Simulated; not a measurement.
# ZrO2 (P2_1/c): Zr_i (6-fold void), q = +4, part 2 of 2

Aim: the structure, spin and electronic states of Zr_i (6-fold void) in ZrO2 (P2_1/c) with charge +4. The model is a cell of 96 host atoms with 1 Zr put in.

Plane-wave PAW DFT, r2SCAN; relaxation and single points of a defect supercell at fixed charge in a uniform background.

So far: Starting point; Geometry, r2SCAN.

**3. Single point**

Level of this step: plane-wave PAW DFT, r2SCAN; single point of a charged defect supercell on the structure relaxed with r2SCAN; PAW set soft_1.

Defect states can disperse in a cell of this size, so the energy is taken again at a 2×2×2 shifted mesh, on the relaxed structure. This run also reports how far each state near the gap is spread.

The sampling is now a 2×2×2 shifted mesh.

Input file qp4.point/input.yaml:

```yaml
crystal:
  checkpoint: "../qp4.relax.run"
  host: checkpoint
total_charge: 4
basis:
  ecutwfc: 500
  xc_grid: 2
hamiltonian:
  xc: r2scan
  pseudopotentials: { kind: paw, paw: { folder: soft_1 } }
kpoints:
  mp_grid: { grid: [2, 2, 2], shift: [0.5, 0.5, 0.5] }
scf:
  occupations: { method: fermi_dirac, width: 0.01 }
  max_iter: 60
output:
  forces: true
  eigenvalues: true
  charged_corrections:
    epsilon: [[5.41, 0.0, 0.17], [0.0, 5.46, 0.0], [0.17, 0.0, 5.06]]
    static_epsilon: [[24.57, 0.0, 1.56], [0.0, 22.75, 0.0], [1.56, 0.0, 17.9]]
    defect_position: [0.435378, 0.017799, 0.233722]
  eigenstates: { localisation: true }
  populations: true
  band_densities: [{ bands: [v1, v1] }, { bands: [c1, c1] }]
  write_density: true
  write_potential: true
  volumetric_format: npy
  elf: true
checkpoint:
  read: "../qp4.relax.run"
  write: "../qp4.point.run"
  compress: false
  write_wavefunctions: false
  write_every: 100000
```

Launch:

```
> dft run input.yaml --threads 6 --pin off --max-ram 37683MiB --backend cuda --events-out ev --progress --plain --runs-dir out
```

Numbers of over 12 decimals in the logs are rounded to 6 here.

The program printed:

```text
[...]
crystal.checkpoint: the structure is that of <dir>, a `relax` run, at its step 8: its result, under r2scan at a charge of 4 e; 97 atoms read, 0 with a starting moment; crystal.structure_sha256 for this input is
[...]
GPU FFT provider: cuFFT
GPU libraries: cuBLAS 13.8.2, cuFFT 12.4.0, cuSOLVER 12.3.4
Crystal: 97 atoms, lattice volume = 1132.759 Å³
Basis set: ecut = 500 eV, 28759 PW (Γ), exchange–correlation on 160×160×160 points (8 copies of the dense FFT grid, shifted against one another)
Bands: 485, of which v1, the nominal top of the filled ones, is band 388 counted from 1 (387 counted from 0)
Symmetry: 1 space group operations
[...]
k-points: 4 of 8 (time reversal used)
[...]
GPU buffer pool allocated for 512000 grid points (all kernels)
[...]
SCF iter   4: F=-175070.263673 eV  HF=-175070.263673 eV  |F-HF|=5.85e-9  |Δ(HF+E_count)|=   5.04e-8  Δρ=1.56e-6  dr2=1.90e-8  dr2_τ=2.42e-9  ethr=1.29e-11  ⟨swp⟩=8.8  Hψ=12348  notcnv=0
SCF 1 converged in 4 iterations: F = -175070.263673 eV  dr2 = 1.90e-8
[...]
SCF converged after 4 iterations
Free energy (F): -175070.263673 eV
[...]
Internal energy: -175070.263673 eV  (E = F + TS)
E sigma→0 (E₀):  -175070.263673 eV
Fermi energy:    11.880219 eV
[...]
--- Forces (eV/Å), atoms counted from 1 ---
  atom   1  Zr    -0.00042627     0.00079361    -0.00383300
  atom   2  Zr     0.00750421    -0.00491686    -0.00308627
  [... 4 atoms left out ...]
  atom   7  O      0.00274780     0.00070630    -0.00278949
  [... 1 atom left out ...]
  atom   9  O      0.00016823    -0.00455650     0.00209285
  [... 15 atoms left out ...]
  atom  25  Zr    -0.01129426    -0.00070033     0.00680321
  atom  26  Zr    -0.00309366    -0.00421683    -0.00016472
  [... 5 atoms left out ...]
  atom  32  O      0.00627233    -0.00029615     0.00831833
  [... 2 atoms left out ...]
  atom  35  O     -0.00393374     0.00801450    -0.00386813
  atom  36  O     -0.00582628    -0.00319114     0.00823051
  [... 16 atoms left out ...]
  atom  53  O      0.00925877     0.00886633    -0.00299596
  atom  54  O     -0.00290047     0.00851261    -0.00181899
  [... 42 atoms left out ...]
  atom  97  Zr     0.00249882    -0.00376127     0.00312997
  max |Σ_I F_I| component: 9.46e-4 eV/Å
[...]
F Makov-Payne    = n/a  (the rows are of the electrons' constant alone; dft place-levels tells what screens the charge)
[...]
--- Band table (eV) ---
[...]
[... further k-points left out ...]
--- Löwdin populations: 97 sites ---
  site symbol       q [e]
     0     Zr     10.4022
     1     Zr     10.4663
  [... 4 atoms left out ...]
     6      O      6.7533
  [... 1 atom left out ...]
     8      O      6.7211
  [... 15 atoms left out ...]
    24     Zr     10.5227
    25     Zr     10.4297
  [... 5 atoms left out ...]
    31      O      6.7612
  [... 2 atoms left out ...]
    34      O      6.7042
    35      O      6.6713
  [... 16 atoms left out ...]
    52      O      6.7256
    53      O      6.6560
  [... 42 atoms left out ...]
    96     Zr     10.6701
  spilling = 0.004048 (of n_electrons = 776.000000)
--- Band densities, each state counted as filled ---
  window                                       electrons  max residual (eV)  cut levels
  bands: [v1, v1]                               2.000000             3.5e-9           0
  bands: [c1, c1]                               2.000000             3.5e-5           0
```

It took 14 s on 1 × NVIDIA H100 80GB HBM3 with 6 threads of AMD EPYC 7R13 (Zen 3), shared host; peak memory 3.2 GiB; 42 s of CPU time.

Reading the cycles: dr2 is the Hartree energy of the density residual (eV), the measure of convergence; HF is the Harris–Foulkes estimate of the energy, which meets the free energy F at convergence.

Under r2SCAN at a 2×2×2 shifted mesh the largest force component on this structure is 0.01 eV/Å.

From eigenstates.tsv, first k-point; energies on the run's zero. The participation number counts the atoms that a state is spread over, of 97; bands count from 0.

```tsv
spin	band	energy (eV)	occupation	participation	largest share on	share
both	382	9.900	2.00	37.0	O77	0.08
both	383	9.959	2.00	37.1	O89	0.06
both	384	9.995	2.00	45.8	O35	0.07
both	385	10.029	2.00	40.2	O83	0.05
both	386	10.186	2.00	26.5	O42	0.08
both	387	10.216	2.00	25.9	O89	0.09
both	388	13.541	0.00	6.9	Zr97	0.27
both	389	14.244	0.00	10.8	Zr97	0.20
both	390	14.708	0.00	49.9	Zr52	0.06
both	391	14.749	0.00	32.8	Zr2	0.10
both	392	14.834	0.00	51.0	Zr52	0.06
```

Under r2SCAN at the first k-point of a 2×2×2 shifted mesh, the highest filled state is spread over 26 of 97 atoms, and the lowest empty one, 3.32 eV above it, is spread over 7 of 97 atoms.

Valence electrons by atom (Löwdin), nearest atoms first, with the excess over far atoms of the same element, which can also hold differences between inequivalent host sites (the log counts sites from 0):

```tsv
atom	distance from the centre (Å)	electrons	excess
Zr97	0.14	10.670	0.264
O35	2.00	6.704	0.005
O53	2.04	6.726	0.027
O9	2.05	6.721	0.022
O54	2.05	6.656	-0.043
O36	2.09	6.671	-0.028
O7	2.43	6.753	0.054
O32	2.47	6.761	0.062
```

Smooth density of the highest filled band in the bc plane at fractional x = 0.435, through the centre, with atoms of O and Zr within 0.45 Å of it.

Ten steps, logarithmic in the rise over the least value, from '0' (0.00 Å⁻³) to '9' (0.13 Å⁻³), each cell a mean:
```
00111000000111012331000000000
00121001221000002432002321000
00010013564000110221024662000
00000025896321010000036984320
00000024776641000000025666531
00000002224421000011001244320
00122100012100000232100011100
00123200000122100233100000111
10122000001476420121011002553
20000000023599630000000013675
10000000136777520000000135543
00000000135642200000000124420
00000000002321000221000011110
00111000111000000221000000000
00121002454100000111000122000
00010014786110001000002464100
00000013675531000000002564100
01000001124421000000001232110
00100000012210000011100011000
00000000000011000011000000000
10000000000244200000000000001
00000000011366310000110001121
00000000013554200000000001121
00000000012442001110000000000
```
Columns run along b (10.5 Å), rows up along c (10.7 Å). Atoms in or near the plane, at fractional coordinates: O at (0.34, 0.32), O at (0.42, 0.07), O at (0.33, 0.83), O at (0.42, 0.58), O at (0.85, 0.32), O at (0.91, 0.08), O at (0.83, 0.83), O at (0.91, 0.58), Zr at (0.02, 0.22).

Smooth density of the lowest empty band in the bc plane at fractional x = 0.435, through the centre, with atoms of O and Zr within 0.45 Å of it.

Ten steps, logarithmic in the rise over the least value, from '0' (0.00 Å⁻³) to '9' (0.25 Å⁻³), each cell a mean:
```
00000000000000000000000100011
00000000000000000000000000011
00000000000000000000000000000
00000000000000000000000000000
00000000000000000000000000000
00000000000000000000000000000
00000000000000000000000000000
00000000000000000000000012210
00000000000000000000000023441
00000000000000000000000013541
11100000000000000000000001320
44320000000000000000000000112
65421000000000000000000112345
33210000000000000000001233323
64100000000000000000000244146
86300000000000000000000155258
97333200000000000000011233258
87775310000000000000022211247
77775310000000000000012103578
99722211331000000001112013576
89730101331000000001113211222
45420000110000000000013444301
02100000000001000000013344311
00000000000000000000011222011
```
Columns run along b (10.5 Å), rows up along c (10.7 Å). Atoms in or near the plane, at fractional coordinates: O at (0.34, 0.32), O at (0.42, 0.07), O at (0.33, 0.83), O at (0.42, 0.58), O at (0.85, 0.32), O at (0.91, 0.08), O at (0.83, 0.83), O at (0.91, 0.58), Zr at (0.02, 0.22).

Valence density in the bc plane at fractional x = 0.435, through the centre, with atoms of O and Zr within 0.45 Å of it. It is the smooth field of the valence electrons, not physical close to the nuclei.

Ten even steps from '_' (0.0 e/Å³) to '@' (4.5 e/Å³), each cell a mean:
```
..________________________....________________________....
::..____________________..::--::..____________________::--
::..______________::::....----::..____________..::::..::--
..______________--####--......______________..**@@**::....
________________--%%%%--____________________..**@@++..____
________________..::::..______________________::::..______
______________......______________________......__________
____________..----::____________________..::--..__________
____________..----::..::::..____________..::::....::--::__
______________......::**%%==..__________________..++@@##::
____________________::##@@++..__________________..==%%**::
______________________::--::______________________..::::..
__________________________....__________________________..
..______________________..::--::..______________________..
____..____________........::--::..______________....______
________________::**##--......________________--##**::____
::::..__________--##%%--..____________________==@@%%--....
%%##==..________..::::..______________________..----..::++
%%@@**..________....__________________________________::##
%%##==..______..::::__________________....::::..______..++
::..__________..::::....::..__________....::::..__..::::..
________________....::**%%==..__________________..--**++::
____________________::**@@++..____________________--**++..
______________________::--::______________________..::....
```
Columns run along b (10.5 Å), rows up along c (10.7 Å). Atoms in or near the plane, at fractional coordinates: O at (0.34, 0.32), O at (0.42, 0.07), O at (0.33, 0.83), O at (0.42, 0.58), O at (0.85, 0.32), O at (0.91, 0.08), O at (0.83, 0.83), O at (0.91, 0.58), Zr at (0.02, 0.22).

From the caveats of place-levels on the r2SCAN run of this state at a 2×2×2 shifted mesh, each cut to its opening words:

- charge +4: it parts from the run at its places by a charge that spreads by about 2.7 Å along one vector (1.8 Å or more is wide), by its potential at epsilon [[5.41, 0, [...]
- charge +4: its alignment with the host at atomic sites is doubtful: the mean over the far sites moves by +0.0606 eV from their farther parts to their nearer, more than [...]
- charge +4: its displacements don't fall off away from the defect: farther atoms stand 0.043 Å off the host's places

**4. Summary of results**

```
charge                                                                 : +4
total moment                                                           : none, the run has no spin polarisation
energy gained in the first finished relaxation of this state as set up : 14.74 eV, from the start as set up
largest displacement from the places given at the start                : 0.55 Å
neighbours of Zr97                                                     : O 1.98, O 1.99, O 2.09, O 2.09, O 2.14, O 2.32 Å
highest filled state at the first k-point                              : spread over 26 of 97 atoms
lowest empty state at the first k-point                                : 3.32 eV above it, spread over 7 of 97 atoms
```

In words: At charge +4 the cell relaxes by 14.74 eV from its start (a figure that depends in part on that start) in its first finished relaxation; after the last one (r2SCAN) atoms stand up to 0.55 Å from the places given at the start; at the first k-point the highest filled state is spread over 26 of 97 atoms and the lowest empty one lies 3.32 eV above it. place-levels (r2SCAN) holds charge +4 at 0 μB, and puts (+4/+3) at 2.31 eV above the valence top, with a gap of 4.16 eV. The energy fell by 14.739 eV from the randomly displaced start; against the sites as typed, Zr25 ends farthest off, by 0.55 Å, once the mean shift is taken out. Against a neutral run at the same places, place-levels reads the difference in charge as wide (2.68 Å where it is widest against the cell, wide from 1.82 Å); the carrier so read can be that of either run. What this leaves open: r2SCAN makes the gap too small and tends to spread out bound carriers.

[Logs are printed without paths, hosts, clocks, repeated set-up lines and the standing remarks that a program may print on its own settings, such as how far it seeks lower states.]

[Hosts, paths, dates, database ids (printed as entryN), source tags and the programs' standing remarks are cut or masked in the printed files.]

[A defect's name tells the site on which it was built; relaxed atoms can leave that site.]

[For some hosts the program warned that the k-mesh of the response run may be too coarse for force constants and the static dielectric constant; such warnings are not shown here.]
